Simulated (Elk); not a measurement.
## E(M) of CrSe2

Wanted: E(M) for CrSe2, to see how near it is to a magnetic instability.

Method: PBE; all-electron APW+lo, Dirac cores, scalar-relativistic bands, in Elk 11.2.3 (patched build).

This is a report of a sequence of runs, with most program output left out.

### Step 1. The structure

The structure is trigonal, space group P-3m1 (No. 164). The conventional cell has a = 3.528 Å, b = 3.528 Å, c = 5.773 Å, α = 90.00°, β = 90.00°, γ = 120.00°. Nearest to Cr lie 6 Se at 2.49 Å. Nearest to Se lie 3 Cr at 2.49 Å. Farther neighbours and most contacts between anions are not listed.

Coordinates:

```cif
data_structure
_symmetry_space_group_name_H-M 'P 1'
_symmetry_Int_Tables_number 1
_cell_length_a 3.5281
_cell_length_b 3.5281
_cell_length_c 5.7730
_cell_angle_alpha 90.000
_cell_angle_beta 90.000
_cell_angle_gamma 120.000
_cell_volume 62.23
loop_
_atom_site_label
_atom_site_type_symbol
_atom_site_fract_x
_atom_site_fract_y
_atom_site_fract_z
_atom_site_occupancy
Cr1 Cr 0.00000 0.00000 0.00000 1
Se2 Se 0.66667 0.33333 0.75285 1
Se3 Se 0.33333 0.66667 0.24715 1
```

The cell comes from a database of computed structures and need not be the stable phase.

### Step 2. Unconstrained state

The free run shows where the moment settles by itself and gives the state from which the held runs start.

The last three numbers of an atom's line are a seed field in its sphere. It points against the wanted moment and shrinks by the factor reducebf each loop.

Input file elk.in:

```
tasks
  0

xctype
  20

rgkmax
  7.0

nempty
  12

swidth
  0.002

reducebf
  0.6

epsengy
  1e-05

maxscl
  120

lmaxi
  3

spinpol
  .true.

sppath
  './'

avec
  6.66707811846 0.00000000000 0.00000000000
  -3.33353905923 5.77385901953 0.00000000000
  0.00000000000 0.00000000000 10.90943968080

atoms
  2
  'Cr.in'
  1
  0.0000000000 0.0000000000 0.0000000000   0.000000 0.000000 -0.300000
  'Se.in'
  2
  0.6666666700 0.3333333300 0.7528510100   0.000000 0.000000 0.000000
  0.3333333300 0.6666666700 0.2471489900   0.000000 0.000000 0.000000

ngridk
  6 6 6
```

Started as:

```console
$ OMP_NUM_THREADS=4 elk
```

Wall time 85 s (4 threads of Arm Neoverse V2, shared host); peak memory 0.41 GiB.

Spin moment in the muffin-tin sphere by atom:

| atom | spin moment in the muffin-tin sphere (μB) |
| --- | --- |
| Cr1 | 2.50 |
| Se2 | -0.18 |
| Se3 | -0.18 |

Numbers from this step:

```
density of states at the Fermi level : 1.873 states/eV/cell
moment between the spheres           : 0.1029 μB
magnetization                        : 2.232 μB
final state                          : ferromagnetic
```

After 19 cycles the largest moment stands at 2.50 μB.

### Step 3. Moment fixed at 2.009 μB

Holding the total moment away from its free value maps the energy around and beyond the minimum.

A uniform field is adjusted until the total moment meets the target; the run goes on from the state before.

Changes to elk.in since step 2:

```diff
@@ -1,3 +1,3 @@
 tasks
-  0
+  1
 
@@ -30,2 +30,11 @@
 
+fsmtype
+  1
+
+momfix
+  0.000000 0.000000 2.009000
+
+taufsm
+  0.005
+
 sppath
@@ -42,3 +51,3 @@
   1
-  0.0000000000 0.0000000000 0.0000000000   0.000000 0.000000 -0.300000
+  0.0000000000 0.0000000000 0.0000000000   0.000000 0.000000 -0.000300
   'Se.in'
```

Started as:

```console
$ OMP_NUM_THREADS=4 elk
```

Elapsed: 9 min, on 4 threads; peak memory 0.4 GiB.

Read from the output:

```
magnetization : 2.009 μB
```

It lies 36.0 meV a cell above the free run.

### Step 4. Moment fixed at 1.507 μB

Changes to elk.in since step 3:

```diff
@@ -34,3 +34,3 @@
 momfix
-  0.000000 0.000000 2.009000
+  0.000000 0.000000 1.507000
```

Started as:

```console
$ OMP_NUM_THREADS=4 elk
```

Wall time 8 min (4 threads); peak memory 0.4 GiB; 30 min of CPU time.

This step gave:

| Item | Value |
| --- | --- |
| magnetization | 1.507 μB |

It lies 247 meV a cell above the free run.

### Step 5. Moment fixed at 3.014 μB

Changes to elk.in since step 4:

```diff
@@ -34,3 +34,3 @@
 momfix
-  0.000000 0.000000 1.507000
+  0.000000 0.000000 3.014000
```

Started as:

```console
$ OMP_NUM_THREADS=4 elk
```

Wall time 2.7 min (4 threads); peak memory 0.37 GiB.

Read from the output:

```yaml
magnetization: 3.014 μB
```

It lies 226 meV a cell above the free run.

### Step 6. Moment fixed at 1.005 μB

Changes to elk.in since step 5:

```diff
@@ -34,3 +34,3 @@
 momfix
-  0.000000 0.000000 3.014000
+  0.000000 0.000000 1.005000
```

Started as:

```console
$ OMP_NUM_THREADS=4 elk
```

The job ended after 9.7 min (4 threads; peak memory 0.42 GiB).

The run stopped without converging, so none of its numbers is a property of the system.

A smaller mixing step or another start is the usual next try.

After 120 loops the RMS change of the potential stands at 2e-04 Ha, and it does not fall steadily.

### Step 7. E(M)

In all 7 moments were held (0, 0.502, 1.005, 1.507, 2.009, 2.512, 3.014 μB), each run going on from a saved state. The curve holds those that converged and the free run; sizes are given without sign.

Table of energy over the lowest by total spin moment:

```csv
total spin moment (μB a cell),energy over the lowest (meV a cell)
1.507,247
2.009,36.0
2.232,0
2.512,42.3
3.014,226
```

Slope dE/dM read from the holding field against total spin moment:

| total spin moment (μB a cell) | slope dE/dM read from the holding field (meV/μB) |
| --- | --- |
| 1.507 | -436 |
| 2.009 | -327 |
| 2.512 | 240 |
| 3.014 | 489 |

### Step 8. Summary of results

```yaml
moment_of_the_free_run: 2.23 μB a cell
moment_of_the_lowest_point: 2.23 μB a cell
```

The curve is lowest at 2.23 μB a cell and has risen by 226 meV at 3.01 μB. 3 of 7 held runs did not converge (1.005, 0.502, 0 μB), so the curve is unknown there and other minima can't be ruled out. The field's energy is not in the curve. With a GGA and lmaxo under 10 this build's totals carry angular errors that reach some ten meV an atom in oxides, so smaller differences are in doubt.

[Logs and program files are shortened in this print: banners, set-up blocks, solver, clock and traceback lines can be left out without a mark of their own.]

[Logs are printed without paths, hosts, clocks, repeated set-up lines and the standing remarks that a program may print on its own settings, such as how far it seeks lower states.]

[Hosts, paths, dates, database ids (printed as entryN), source tags and the programs' standing remarks are cut or masked in the printed files.]

[Where a cell is said to come from a database of computed structures, the database is the Materials Project.]
